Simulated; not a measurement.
# SrAl2S4 (Cccm):Sr_i (6-fold void), thermodynamic levels from a 56-atom cell

Aim: at which Fermi levels does Sr_i (6-fold void) in SrAl2S4 (Cccm) change its charge? The model is a cell of 56 host atoms with 1 Sr put in.

Program: an electronic-structure code. Level of theory: place-levels on PBEsol runs: charge-transition levels and formation energies with image-charge correction and potential alignment at the atomic sites. Results are calculated unless marked as measured.

Most raw output is cut from this account.

**1. The structure**

The cell holds 57 atoms: 9 Sr, 16 Al and 32 S. Cell: a = 14.695 Å, b = 11.978 Å, c = 11.937 Å, α = 75.8°, β = 52.2°, γ = 52.0°. It derives from SrAl2S4 (space group Cccm). Nearest the centre at fractional (0.111, 0.111, 0.889): Sr57 at 0.00 Å, S30 at 2.94 Å, S27 at 2.94 Å, Sr3 at 2.97 Å, Sr2 at 2.97 Å, S46 at 3.04 Å, S45 at 3.04 Å, S44 at 3.21 Å.

Screening for the image-charge correction: ε∞ = (5.15, 4.65, 4.64), ε0 = (9.32, 8.46, 7.92), from a response run on this crystal (DFPT, PBEsol) at that run's own cell.

The cell's shortest repeat is 11.8 Å.

**2. Charge states**

A transition level is the Fermi level at which two charge states cost the same, so each charge needs its own total energy, at its own relaxed structure.

Each atom starts 0.05 Å or so off its site in a random direction: a symmetric start keeps its symmetry, and would miss off-centre moves and Jahn–Teller distortions. Forces are taken at one point at (¼, ¼, ¼). The cell holds 1 electron more than the neutral one, with a uniform background that keeps it neutral on the whole. The electron count is odd, so at least one spin is unpaired; this run locks the moment at 1 μB.

The sampling was tested on the host first: at the k-points planned (1x1x1 shifted 0.25 0.25 0.25) its energy lies 0.001 eV an atom from the dense-mesh value, under the bound of 0.02 eV set for this test; that bounds the host's error, not the defect's.

One of the inputs; charge, spin and start change from state to state.

The input, qm1_M1.relax/input.yaml:

```yaml
crystal:
  lattice:
    - [0.0, 10.36681709, 10.41477452]
    - [5.91708563, 0.0, 10.41477452]
    - [5.91708563, 10.36681709, 0.0]
  atoms:
    - { symbol: Sr, position: [0.375, 0.875, 0.125] }
    - { symbol: Sr, position: [0.375, 0.875, 0.625] }
    - { symbol: Sr, position: [0.875, 0.375, 0.125] }
[... 5 atom lines left out ...]
    - { symbol: Al, position: [0.11860939, 0.88139061, 0.11981368] }
    - { symbol: Al, position: [0.11860939, 0.88139061, 0.61981368] }
    - { symbol: Al, position: [0.61860939, 0.38139061, 0.11981368] }
[... 2 atom lines left out ...]
    - { symbol: Al, position: [0.38139061, 0.61860939, 0.88018632] }
    - { symbol: Al, position: [0.88139061, 0.11860939, 0.38018632] }
    - { symbol: Al, position: [0.88139061, 0.11860939, 0.88018632] }
[... 1 atom line left out ...]
    - { symbol: Al, position: [0.36981368, 0.13018632, 0.86860939] }
[... 3 atom lines left out ...]
    - { symbol: Al, position: [0.13018632, 0.36981368, 0.63139061] }
[... 1 atom line left out ...]
    - { symbol: Al, position: [0.63018632, 0.86981368, 0.63139061] }
[... 2 atom lines left out ...]
    - { symbol: S, position: [0.82363615, 0.17636385, 0.09106717] }
[... 2 atom lines left out ...]
    - { symbol: S, position: [0.17636385, 0.82363615, 0.90893283] }
[... 3 atom lines left out ...]
    - { symbol: S, position: [0.34106717, 0.15893283, 0.57363615] }
[... 3 atom lines left out ...]
    - { symbol: S, position: [0.15893283, 0.34106717, 0.92636385] }
[... 3 atom lines left out ...]
    - { symbol: S, position: [0.41743096, 0.91743096, 0.83256904] }
[... 1 atom line left out ...]
    - { symbol: S, position: [0.91743096, 0.41743096, 0.83256904] }
    - { symbol: S, position: [0.08256904, 0.08256904, 0.16743096] }
    - { symbol: S, position: [0.08256904, 0.08256904, 0.66743096] }
[... 10 atom lines left out ...]
    - { symbol: Sr, position: [0.110877, 0.110877, 0.889123] }
  host:
    repeats: [1, 1, 1]
    atoms:
      - { symbol: Sr, position: [0.375, 0.875, 0.125] }
      - { symbol: Sr, position: [0.375, 0.875, 0.625] }
      # ... 54 more atoms of the perfect host
total_charge: -1
basis:
  ecutwfc: 420
  xc_grid: 2
hamiltonian:
  xc: pbesol
kpoints:
  mp_grid: { grid: [1, 1, 1], shift: [0.25, 0.25, 0.25] }
magnetization:
  spin_polarized: true
  initial_magnetization: 1
  spin_locking: { lock_magnetization: hard }
scf:
  occupations: { method: fixed }
  max_iter: 60
output:
  forces: true
  charged_corrections:
    epsilon: [5.15, 4.65, 4.64]
    static_epsilon: [9.32, 8.46, 7.92]
    defect_position: [0.110877, 0.110877, 0.889123]
relax:
  f_tol: 0.02
  max_steps: 80
  random_displacement: { amplitude: 0.05, seed: 4938 }
checkpoint:
  write: "../qm1_M1.relax.run"
  compress: false
  write_wavefunctions: true
  write_every: 100000
```

Command:

```console
$ dft run input.yaml --threads 4 --pin off --max-ram 7536MiB --backend cpu --events-out ev --progress --plain --runs-dir out
```

Defect states can disperse in a cell of this size, so the energy is taken again at a 2×2×2 shifted mesh, on the relaxed structure.

The run of this state that the levels use, under PBEsol:

The input, qm1_M1.point/input.yaml:

```yaml
crystal:
  checkpoint: "../qm1_M1.relax.run"
  host: checkpoint
total_charge: -1
basis:
  ecutwfc: 420
  xc_grid: 2
hamiltonian:
  xc: pbesol
kpoints:
  mp_grid: { grid: [2, 2, 2], shift: [0.5, 0.5, 0.5] }
magnetization:
  spin_polarized: true
  initial_magnetization: 1
  spin_locking: { lock_magnetization: hard }
scf:
  occupations: { method: fermi_dirac, width: 0.01 }
  max_iter: 60
output:
  forces: true
  eigenvalues: true
  charged_corrections:
    epsilon: [5.15, 4.65, 4.64]
    static_epsilon: [9.32, 8.46, 7.92]
    defect_position: [0.110877, 0.110877, 0.889123]
  eigenstates: { localisation: true }
  populations: true
  efg: {}
checkpoint:
  read: "../qm1_M1.relax.run"
  write: "../qm1_M1.point.run"
  compress: false
  write_wavefunctions: false
  write_every: 100000
```

Relaxations under PBEsol at one point at (¼, ¼, ¼); times on 4 threads of Arm Neoverse V1, shared host:

```csv
charge,moment (μB),occupations,outcome,steps,largest displacement against the far atoms (Å),time
−1,1,fixed,converged,7,0.63,3 min
0,0,fixed,converged,8,0.61,88 s
+1,1,fixed,converged,10,0.58,3.8 min
+2,0,fixed,converged,8,0.57,83 s
0,2,fixed,converged,7,0.61,2.9 min
```

Single points under PBEsol at a 2×2×2 shifted mesh; times on 4 threads of Arm Neoverse V1, shared host:

```csv
charge,moment (μB),occupations,outcome,time
−1,1,fermi-dirac,converged,4.2 min
0,0,fermi-dirac,converged,95 s
+1,1,fermi-dirac,converged,2.9 min
+2,0,fermi-dirac,converged,91 s
0,2,fermi-dirac,converged,3.5 min
```

Distances (Å) from Sr57 to the nearest atoms after relaxation with PBEsol:

```csv
charge,moment (μB),1.,2.,3.,4.,5.,6.
−1,1,S 3.05,S 3.08,S 3.09,S 3.10,S 3.11,S 3.11
0,0,S 3.05,S 3.07,S 3.08,S 3.09,S 3.10,S 3.11
0,2,S 3.06,S 3.07,S 3.07,S 3.08,S 3.11,S 3.11
+1,1,S 3.06,S 3.06,S 3.07,S 3.07,S 3.11,S 3.11
+2,0,S 3.04,S 3.04,S 3.04,S 3.04,S 3.09,S 3.09
```

**3. Levels against the band edges, PBEsol**

A charged cell interacts with its images and the background, and its potential has another zero than the host's. place-levels removes the first by a point-charge model, screened by the static dielectric constant since the ions have relaxed around the charge, and the second by comparing potentials at atoms far from the defect.

The host is a run of the defect-free crystal in the same cutoffs, grids and k-points, so that basis and sampling errors cancel in part in the differences. Its band edges come from a run of the primitive cell that searches the zone for them. The host is run in a cell of 28 atoms on a matching mesh. Chemical potentials are energies per atom of Sr (fcc), run with the same functional and cutoff.

The input, levels.point.yaml:

```yaml
host:
  run: host.point.run
  levels_from: { run: edges.point.run }
states: [qm1_M1.point.run, q0.point.run, qp1_M1.point.run, qp2.point.run, q0_M2.point.run]
geometry_from:
  qm1_M1.point.run: qm1_M1.relax.run
  q0.point.run: q0.relax.run
  qp1_M1.point.run: qp1_M1.relax.run
  qp2.point.run: qp2.relax.run
  q0_M2.point.run: q0_M2.relax.run
  host.point.run: host.relax.run
chemical_potentials:
  Sr:
    energy: -3492.215259
    dataset: "<sha256 of the dataset>"
epsilon: [5.15, 4.65, 4.64]
static_epsilon: [9.32, 8.46, 7.92]
vertical:
  - { from: qm1_M1.point.run, to: qm1_M1.point_neutral.run }
  - { from: qp1_M1.point.run, to: qp1_M1.point_neutral.run }
  - { from: qp2.point.run, to: qp2.point_neutral.run }
```

Command:

```console
$ dft place-levels levels.point.yaml -- --threads 4 --pin off --max-ram 7536MiB
```

The job ended after 0.5 s (4 threads of Arm Neoverse V1, shared host).

Under PBEsol the gap is 3.80 eV, (+2/+1) 2.71, (+1/0) 3.61, (0/−1) 3.84 (outside the gap) (with band filling) eV.

Levels between the charges placed, in eV above the valence top:

```csv
,gap (eV),(+2/+1),(+1/0),(0/−1)
PBEsol,3.80,2.71,3.61,3.84
```

Corrections by state:

```csv
charge,moment (μB),image terms and alignment (eV),band filling (eV),ε used,"over the lowest of its charge, as the program ranks them, band filling apart (eV)"
+2,0.0,1.426,-,"principal values (7.92, 8.46, 9.32)",0.000
+1,1.0,0.507,-,"principal values (7.92, 8.46, 9.32)",0.000
0,0.0,0.000,-,-,0.000
−1,1.0,-0.157,-0.238,"principal values (7.92, 8.46, 9.32)",0.000
0,2.0,0.000,-,-,0.132
```

The charged structures listed were also run neutral, and place-levels reads from each pair, by the potential or the spins, how wide the charge is by which they differ; that can be the carrier of either run.

```csv
charge,rms radius (Å),spread where it is widest against the cell (Å),wide from (Å),reading
+2,6.6,3.84,1.60,wide
+1,7.7,4.45,1.60,wide
−1,7.1,4.29,1.60,wide
```

The neutral runs of these pairs need not share the spin of the lowest neutral state, and very wide values only mean spread over the cell.

From the program's caveats on the states, each cut to its opening words:

- charge +2: it parts from the run at its places by a charge that spreads by about 3.8 Å along one vector (1.6 Å or more is wide), by its potential at epsilon [5.15, 4.65, [...]
- charge +2: its displacements don't fall off away from the defect: farther atoms stand 0.069 Å off the host's places
- charge +1 (1 μB): how wide its charge is, is not read beside other atoms or cores, and a band state would take no correction
- charge +1 (1 μB), 0: its displacements don't fall off away from the defect: farther atoms stand 0.072 Å off the host's places
- charge −1 (1 μB): it parts from the run at its places by a charge that spreads by about 4.3 Å along one vector (1.6 Å or more is wide), by its potential at epsilon [5.15, 4.65, [...]
- charge −1 (1 μB): a band-filling correction moves a carrier to the host's band edge, which changes its energy by -0.238 eV
- charge −1 (1 μB): the host's ions (past the first shell or, of a walk that freed a part, those that it held) aren't shown at rest: they stand up to 0.148 Å off their sites, 3.88 [...]
- charge −1 (1 μB): its displacements don't fall off away from the defect: farther atoms stand 0.075 Å off the host's places
- charge −1 (1 μB): its moments are held at its close (magnetization.spin_locking), by a field of 0.028 eV a Bohr magneton, and its energy and levels are of the state that this [...]
- charge 0 (2 μB): its displacements don't fall off away from the defect: farther atoms stand 0.071 Å off the host's places
- charge 0 (2 μB): its moments are held at its close (magnetization.spin_locking), by a field of 0.095 eV a Bohr magneton, and its energy and levels are of the state that this [...]

Chemical potentials of the elements' reference phases, run alike. Formation energy by charge state (elemental references; gap 3.80 eV):

```csv
charge,at valence top (eV),at conduction bottom (eV),correction included (eV)
+2,-5.21,2.39,1.43
+1,-2.50,1.30,0.51
0,1.11,1.11,0.00
−1,4.95,1.15,-0.40
```

Fermi level (eV), lowest formation energy (eV) and a bar from the least value:
```
     0.00      -5.21 
     0.35      -4.52 ###
     0.69      -3.83 #######
     1.04      -3.14 ##########
     1.38      -2.45 #############
     1.73      -1.76 ################
     2.07      -1.06 ####################
     2.42      -0.37 #######################
     2.76       0.27 ##########################
     3.11       0.61 ############################
     3.45       0.96 #############################
     3.80       1.11 ##############################
```

**4. The same at the relaxations' own k-points**

The relaxations' own energies give the levels at their sampling, for comparison.

The input, levels.relax_mesh.yaml:

```yaml
host:
  run: host.relax.run
  levels_from: { run: edges.relax.run }
states: [qm1_M1.relax.run, q0.relax.run, qp1_M1.relax.run, qp2.relax.run, q0_M2.relax.run]
chemical_potentials:
  Sr:
    energy: -3492.215259
    dataset: "<sha256 of the dataset>"
```

Command:

```console
$ dft place-levels levels.relax_mesh.yaml -- --threads 4 --pin off --max-ram 7536MiB
```

The job ended after 0.18 s (4 threads).

Levels between neighbouring charges, in eV above the valence top:

```csv
,gap (eV),(+2/+1),(+1/0),(0/−1)
"one point at (¼, ¼, ¼)",3.80,2.65,3.48,3.87
a 2×2×2 shifted mesh,3.80,2.71,3.61,3.84
```

Going from one point at (¼, ¼, ¼) to a 2×2×2 shifted mesh moves the levels that carry no band-filling term by up to 0.12 eV and formation energies against the elements by up to 0.19 eV; band-filling terms, which differ between samplings, are in these energies.

**5. Levels against the band edges, LDA**

LDA on the same structure is run to see how far the result rests on the functional, though not on the errors that semilocal functionals share; the sampling changes too, to one point at (¼, ¼, ¼), so differences hold both changes.

qm1_M1.lda/input.yaml, as its differences from qm1_M1.point/input.yaml of step 2:

```diff
@@ -8,5 +8,5 @@
 hamiltonian:
-  xc: pbesol
+  xc: lda
 kpoints:
-  mp_grid: { grid: [2, 2, 2], shift: [0.5, 0.5, 0.5] }
+  mp_grid: { grid: [1, 1, 1], shift: [0.25, 0.25, 0.25] }
 magnetization:
@@ -29,4 +29,3 @@
 checkpoint:
-  read: "../qm1_M1.relax.run"
-  write: "../qm1_M1.point.run"
+  write: "../qm1_M1.lda.run"
   compress: false
```

It took 54 s on 4 threads; peak memory 2.9 GiB; 3.5 min of CPU time.

The input, levels.lda.yaml:

```yaml
host:
  run: host.lda.run
  levels_from: { run: edges.lda.run }
states: [qm1_M1.lda.run, q0.lda.run, qp1_M1.lda.run, qp2.lda.run, q0_M2.lda.run]
geometry_from:
  qm1_M1.lda.run: qm1_M1.relax.run
  q0.lda.run: q0.relax.run
  qp1_M1.lda.run: qp1_M1.relax.run
  qp2.lda.run: qp2.relax.run
  q0_M2.lda.run: q0_M2.relax.run
  host.lda.run: host.relax.run
chemical_potentials:
  Sr:
    energy: -3444.31891
    dataset: "<sha256 of the dataset>"
```

Command:

```console
$ dft place-levels levels.lda.yaml -- --threads 4 --pin off --max-ram 7536MiB
```

Run time: 0.32 s. Hardware: 4 threads.

Under LDA the gap is 3.67 eV, (+2/+1) 2.63, (+1/0) 3.37, (0/−1) 3.71 (outside the gap) (with band filling) eV.

**6. Side by side**

Levels between neighbouring charges, in eV above each run's own valence top:

```csv
,gap (eV),(+2/+1),(+1/0),(0/−1),CPU time a state at this stage (restarts are quicker than cold starts)
"PBEsol, 2×2×2 shifted mesh",3.80,2.71,3.61,3.84,11 min
"LDA on PBEsol structures, (¼, ¼, ¼)",3.67,2.63,3.37,3.71,2.9 min
```

**7. Summary of results**

* gap of the host: 3.80 eV (PBEsol)
* level (plus 2/plus 1): 2.71 eV above the valence top
* level (plus 1/0): 3.61 eV above the valence top
* level (0/minus 1): 3.84 eV above the valence top, past the conduction bottom (4.08 eV above the valence top without the band-filling term)
* lowest of the charges placed, just above the valence top (0.02 eV): +2
* lowest of the charges placed, just below the conduction bottom (0.02 eV): 0
* lowest formation energy at mid-gap of the charges run, elemental references: -1.41 eV

What this shows: Of the charges placed (−1, 0, +1 and +2), the lowest changes at 2.71 eV (+2/+1) and 3.61 eV (+1/0) above the valence top, in a gap of 3.80 eV. (+1/0) lies nearer to a band edge than the share of the finite-size correction in it (0.51 eV), and that correction holds for a localised charge alone. Charges above +2 were not placed, so these runs say nothing of levels that involve them. States placed: +2 at 0 μB; +1 at 1 μB; 0 at 0 μB and 2 μB; −1 at 1 μB. Other spin states or structures, where not listed, weren't placed. The program finds carriers beyond a band edge of the host and adds a band-filling term at charge −1 (-0.24 eV); steps to such a charge show no bound level, and a defect level inside a band would be read the same way. Going from one point at (¼, ¼, ¼) to a 2×2×2 shifted mesh moves the levels that carry no band-filling term by up to 0.12 eV and formation energies against the elements by up to 0.19 eV; band-filling terms, which differ between samplings, are in these energies. Keep in mind: PBEsol makes the gap too small and tends to spread out bound carriers; force components of up to 0.10 eV/Å remain in a run at the final settings.

[Logs are printed without paths, hosts, clocks, repeated set-up lines and the standing remarks that a program may print on its own settings, such as how far it seeks lower states.]

[Hosts, paths, dates, database ids (printed as entryN), source tags and the programs' standing remarks are cut or masked in the printed files.]

[Where a table of states has a column of steps, it counts the stored structures, which are thinned; the runs took as many ionic steps or more.]

[A defect's name tells the site on which it was built; relaxed atoms can leave that site.]

[For some hosts the program warned that the k-mesh of the response run may be too coarse for force constants and the static dielectric constant; such warnings are not shown here.]
